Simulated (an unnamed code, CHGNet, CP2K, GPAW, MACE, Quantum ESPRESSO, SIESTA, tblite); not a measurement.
# tblite on void in ZrH (64 atoms): settings against a plane-wave reference

How near does tblite come to plane waves for void in ZrH (64 atoms)?

Program: tblite 0.8.0. Level of theory: the method is named at each step. Results are calculated unless marked as measured.

### Step 1. The structure

The cell holds 64 atoms: 32 Zr and 32 H. Its edges and angles: a = 9.728 Å, b = 9.728 Å, c = 9.896 Å, α = 90.0°, β = 90.0°, γ = 90.0°. It derives from ZrH (P4_2/mmc (measured, COD)), repeated 3×3×2. P4_2/mmc (COD entry) ZrH (cell 3.243, 3.243, 4.948, 90, 90, 90), 3 x 3 x 2 conventional cells, the 4 Zr, 4 H nearest the centre removed; not relaxed, displaced by a Gaussian of 0.02 Å. Then every atom was moved at random, 0.03 Å r.m.s. a Cartesian component (hydrogen 0.6 of that). Nearest the centre at fractional (0.547, 0.545, 0.519): H55 at 2.75 Å, H41 at 2.82 Å, Zr62 at 3.01 Å, Zr37 at 3.10 Å, H39 at 3.12 Å, H35 at 3.23 Å, Zr43 at 3.41 Å, Zr34 at 3.50 Å.

The yardstick, on the same geometry:

```
method                 : Kohn-Sham DFT, PBE, SSSP efficiency 1.3.0 pseudopotentials, plane waves (Quantum ESPRESSO 7.5); sssp-pbe-1.3.0-efficiency, cutoffs 45/360 Ry, Γ point
r.m.s. force component : 0.3871 eV/Å
longest force          : 1.804 eV/Å
pressure               : -1.537 GPa
time                   : 2.5 min on 2 MPI ranks of Arm Neoverse V1, shared host
CPU time               : 5 min
```

### Step 2. GFN1-xTB

Method: GFN1-xTB tight binding, diagonalisation.

The input, run.py:

```python
import numpy as np
from ase.io import read
from tblite.ase import TBLite

atoms = read("structure.xyz")
atoms.calc = TBLite(method="GFN1-xTB", electronic_temperature=580, accuracy=1.0, max_iterations=250, mixer_damping=0.1, verbosity=1)
energy = atoms.get_potential_energy()
forces = atoms.get_forces()
print(f"energy {energy:.6f} eV")
print("forces (eV/A)")
for i, (a, f) in enumerate(zip(atoms, forces)):
    print(f"{i:4d} {a.symbol:2s} {f[0]:10.5f} {f[1]:10.5f} {f[2]:10.5f}")
stress = -atoms.get_stress(voigt=False) * 160.21766
print("stress (GPa, compression positive)")
for row in stress:
    print(" ".join(f"{x:10.4f}" for x in row))
print("charges (e)")
print(np.array2string(atoms.get_charges(), precision=4, suppress_small=True, max_line_width=110, threshold=100000))
```

The input, structure.xyz:

```xyz
64
Lattice="9.72840 0.00000 0.00000 0.00000 9.72840 0.00000 0.00000 0.00000 9.89600" Properties=species:S:1:pos:R:3 pbc="T T T"
Zr 0.01051 1.54292 0.00732
Zr 1.65587 0.04961 2.47172
H 9.72023 9.71955 3.73713
H 9.72509 0.00739 1.25293
Zr 9.71371 1.62367 4.96453
Zr 1.57513 0.02685 7.43506
H 9.71838 0.00749 8.64524
H 0.01644 9.68462 6.24537
Zr 0.05283 4.88405 9.88789
Zr 1.57016 3.29326 2.50972
H 0.01060 3.27876 3.68913
H 9.69328 3.19237 1.25828
Zr 9.71225 4.86994 4.94869
Zr 1.58291 3.23129 7.38281
H 0.02315 3.32128 8.64604
H 0.01226 3.23187 6.19203
Zr 0.01595 8.13985 9.88165
Zr 1.58641 6.50723 2.49864
H 9.67587 6.48787 3.72832
H 9.72451 6.47483 1.21186
Zr 9.64503 8.12584 4.98689
Zr 1.60275 6.48028 7.45723
H 0.01167 6.51628 8.61843
H 0.00671 6.50509 6.18916
Zr 3.22623 1.63904 9.86710
Zr 4.92384 0.00253 2.47905
H 3.23508 0.00496 3.71219
H 3.24121 9.71663 1.24363
Zr 3.22672 1.67611 4.94186
Zr 4.88463 0.02024 7.42398
H 3.21981 9.71702 8.68305
H 3.26660 0.01537 6.14245
Zr 3.25580 4.81176 9.87977
Zr 4.79172 3.18877 2.39740
H 3.24841 3.25123 3.75335
H 3.20726 3.21806 1.16743
Zr 4.82461 3.28100 7.42655
H 3.21893 3.21903 8.68028
H 3.23012 3.23664 6.15818
Zr 3.24724 8.08128 0.00524
H 3.22195 6.50100 3.68319
H 3.23576 6.50392 1.28905
Zr 3.27234 8.02690 4.95483
H 3.24569 6.42269 8.67345
Zr 6.45693 1.58145 0.01395
Zr 8.00219 0.00846 2.48706
H 6.54215 9.69046 3.74791
H 6.45363 9.72285 1.22582
Zr 6.52455 1.62289 4.96047
Zr 8.09325 0.04388 7.42972
H 6.46335 9.69688 8.64346
H 6.53116 0.00564 6.16689
Zr 6.55879 4.82859 9.86829
Zr 8.12292 3.24510 2.50765
H 6.48875 3.26417 3.69378
H 6.41967 3.21426 1.24699
[... 4 atom lines left out ...]
H 6.46112 6.49954 1.21454
Zr 6.50519 8.07399 5.04815
Zr 8.04033 6.56365 7.46821
H 6.53009 6.51034 8.67464
```

Started as:

```
> OMP_NUM_THREADS=1 python run.py > output.txt
```

Output:

```text
------------------------------------------------------------
  cycle        total energy    energy error   density error
------------------------------------------------------------
      1     -59.93230829435  -5.9945814E+01   9.3720729E-01
      2     -61.35133681837  -1.4190285E+00   8.2310946E-01
      3     -57.40756900078   3.9437678E+00   6.1085379E-01
      4     -59.84555495147  -2.4379860E+00   3.5554697E-01
      5     -60.55642044000  -7.1086549E-01   2.8137271E-01
      6     -61.51155556149  -9.5513512E-01   1.8043065E-01
      7     -61.86428667241  -3.5273111E-01   9.5804333E-02
      8     -61.93307544639  -6.8788774E-02   7.3772415E-02
      9     -62.01113759851  -7.8062152E-02   4.3211543E-02
     10     -62.02041114959  -9.2735511E-03   3.3754659E-02
     11     -62.02594624917  -5.5350996E-03   2.3954257E-02
     12     -62.02275267114   3.1935780E-03   2.1641363E-02
     13     -62.02642417036  -3.6714992E-03   1.1570390E-02
     14     -62.02733382654  -9.0965617E-04   5.9174659E-03
     15     -62.02744061769  -1.0679115E-04   4.7609780E-03
     16     -62.02751565645  -7.5038767E-05   3.4158743E-03
     17     -62.02754403592  -2.8379463E-05   2.1699243E-03
     18     -62.02758956378  -4.5527868E-05   1.0543390E-03
     19     -62.02759923126  -9.6674712E-06   2.3780011E-04
     20     -62.02759940849  -1.7723875E-07   1.7511372E-04
     21     -62.02759945061  -4.2119950E-08   1.4629283E-04
     22     -62.02759958664  -1.3602153E-07   5.5202246E-05
     23     -62.02759960297  -1.6337729E-08   3.1052931E-05
     24     -62.02759960190   1.0786465E-09   3.1669774E-05
     25     -62.02759960840  -6.5018995E-09   1.0673708E-05
------------------------------------------------------------
energy -1687.856957 eV
forces (eV/A)
   0 Zr   -0.23391    0.77101    0.17721
   1 Zr   -0.22364   -0.24999    0.12056
   2 H    -0.00192    0.04297   -0.00234
   3 H    -0.00595   -0.04263    0.01903
   4 Zr    0.04561    0.08933   -0.11558
   5 Zr    0.69149   -0.42408   -0.19044
   6 H    -0.00625   -0.05144    0.12586
   7 H    -0.03536    0.06312   -0.18797
   8 Zr   -0.25526   -0.26959    0.07135
   9 Zr    0.52657   -0.04364    0.03776
  10 H    -0.03245    0.09961    0.20125
  11 H     0.14661   -0.01992   -0.11091
  12 Zr   -0.42668    0.33626    0.30730
  13 Zr    0.64114    0.45563   -0.12037
  14 H    -0.06151   -0.11714    0.06841
  15 H     0.04766    0.18609   -0.12854
  16 Zr   -0.21784   -0.26435    0.22833
  17 Zr    1.41405   -0.04989    0.20764
  18 H     0.21278   -0.09016    0.01339
  19 H    -0.02477    0.12499    0.08915
  20 Zr    0.40037   -0.50644   -0.13683
  21 Zr    0.74277   -0.05756   -0.07818
  22 H     0.02342    0.06190    0.06654
  23 H     0.04862   -0.14961   -0.03305
[...]
56 Zr   -0.64103    0.54064    0.00219
  57 H    -0.09652   -0.04403    0.04449
  58 Zr    0.22445   -0.87615    0.26056
  59 Zr   -1.15728    0.18005   -0.24235
  60 H     0.34233   -0.13960   -0.21771
  61 Zr   -0.53256   -0.36825   -0.25935
  62 Zr   -0.69601   -0.76141   -0.22436
  63 H     0.13505   -0.07311    0.22334
stress (GPa, compression positive)
   12.6661    -0.0179    -0.2019
   -0.0179    12.4674    -0.0460
   -0.2019    -0.0460     8.0692
charges (e)
[ 0.3402  0.3637 -0.3438 -0.3466  0.3252  0.3353 -0.3435 -0.3416  0.369   0.3851 -0.3405 -0.3506  0.3976
  0.3793 -0.3415 -0.3347  0.3545  0.4407 -0.3447 -0.3523  0.334   0.2944 -0.3435 -0.34    0.3322  0.4
 -0.3406 -0.3477  0.3998  0.345  -0.3446 -0.3444  0.4298  0.5012 -0.3372 -0.3489  0.3213 -0.3447 -0.3389
  0.4363 -0.3624 -0.3363  0.3383 -0.3577  0.324   0.3437 -0.3343 -0.347   0.2125  0.3269 -0.3446 -0.3389
  0.4134  0.3613 -0.3531 -0.3418  0.1649 -0.3473  0.434   0.2797 -0.3422  0.1042  0.2385 -0.3498]
```

Banners, paths, timers and routine set-up lines are dropped from the logs unmarked, and long logs keep their key lines alone; longer cuts are marked.

Compared with the plane-wave run:

| Quantity | Value |
| --- | --- |
| r.m.s. force component | 0.3441 eV/Å |
| r.m.s. difference of force components | 268.2 meV/Å |
| longest difference of force vectors | 1281 meV/Å |
| force difference over r.m.s. force | 69.27 % |
| slope of forces against the reference's | 0.655 |
| correlation of force components | 0.737 |
| pressure | 11.07 GPa |
| pressure difference | 12.6 GPa |

Length of the force difference by element (eV/Å):

```csv
element,atoms,mean,most
H,32,0.34,0.67
Zr,32,0.48,1.3
```

The surroundings of Zr62, whose charge lies farthest from its element's mean, nearest first, numbered as they follow in the input and with coordinates relative to it.

```csv
atom,x,y,z,distance (Å),bonds,Mulliken charge (e),Fx,Fy,Fz (eV/Å)
Zr62,0.00,0.00,0.00,0.00,2,0.10,-0.53,-0.37,-0.26
H52,0.03,1.66,1.12,2.00,4,-0.34,-0.15,-0.03,0.04
H47,0.04,1.62,-1.30,2.07,4,-0.33,-0.23,0.17,0.00
Zr21,3.14,0.05,-0.06,3.14,4,0.33,0.40,-0.51,-0.14
Zr43,-3.23,-0.05,-0.09,3.23,3,0.34,0.23,-0.75,-0.41
Zr63,1.54,-1.51,2.42,3.24,3,0.24,-0.70,-0.76,-0.22
Zr49,0.02,3.28,-0.09,3.28,3,0.21,-0.33,0.78,-0.23
Zr30,-1.62,1.67,2.38,3.33,4,0.34,-0.35,-0.52,-0.43
Zr50,1.59,1.70,2.38,3.33,4,0.33,-0.12,-0.18,0.03
Zr46,1.50,1.66,-2.56,3.40,4,0.34,1.00,-0.38,0.03
Zr60,1.63,-1.62,-2.56,3.44,3,0.28,-1.16,0.18,-0.24
Zr26,-1.58,1.66,-2.57,3.44,4,0.40,-0.75,-0.57,0.30
```

Atoms are counted from 1 here, from 0 in the log.

Forces lie 69 % from the reference's.

### Step 3. Another try, on a changed input

The input, run.py:

```python
import numpy as np
from ase.io import read
from tblite.ase import TBLite

atoms = read("structure.xyz")
atoms.calc = TBLite(method="GFN3-xTB", electronic_temperature=580, accuracy=1.0, max_iterations=250, mixer_damping=0.4, verbosity=1)
energy = atoms.get_potential_energy()
forces = atoms.get_forces()
print(f"energy {energy:.6f} eV")
print("forces (eV/A)")
for i, (a, f) in enumerate(zip(atoms, forces)):
    print(f"{i:4d} {a.symbol:2s} {f[0]:10.5f} {f[1]:10.5f} {f[2]:10.5f}")
print("charges (e)")
print(np.array2string(atoms.get_charges(), precision=4, suppress_small=True, max_line_width=110, threshold=100000))
```

structure.xyz is that of step 2.

Output:

```text
tblite.exceptions.TBLiteValueError: Method 'GFN3-xTB' is not available for this calculator
```

The program stopped at the start. The fault in the input: an unknown method (method GFN3-xTB).

### Step 4. Summary of results

```json
{"force difference from the reference": "tblite GFN1-xTB, 69 %"}
```

What this shows: Tight binding differs by 69 % (tblite GFN1-xTB); it is another model, with fitted parameters of its own, and the xTB methods hold dispersion. tblite GFN1-xTB, at 69 %: too far off to be of use; its pressure misses by +12.6 GPa. Periodic xTB results under one method name differ between programs and library versions. The reference's pressure holds the uncorrected Pulay stress of its 45 Ry basis, so small pressure differences, and their order, may be the reference's own error. The reference's pressure of -1.5 GPa belongs to a cell and atoms that aren't relaxed at this level. The runs have no spin polarisation, so any moments at edges, vacancies or dangling bonds can't form. The electronic-structure runs sample only Γ, in a cell whose shortest periodic width is 10 Å, which is coarse for a cell with partly filled levels.

[Also dropped from logs without a mark: logging warnings of Python, and SIESTA's first energy breakdown and zero terms.]

[Logs are printed without paths, hosts, clocks, repeated set-up lines and the standing remarks that a program may print on its own settings, such as how far it seeks lower states.]

[Hosts, paths, dates, database ids (printed as entryN), source tags and the programs' standing remarks are cut or masked in the printed files.]
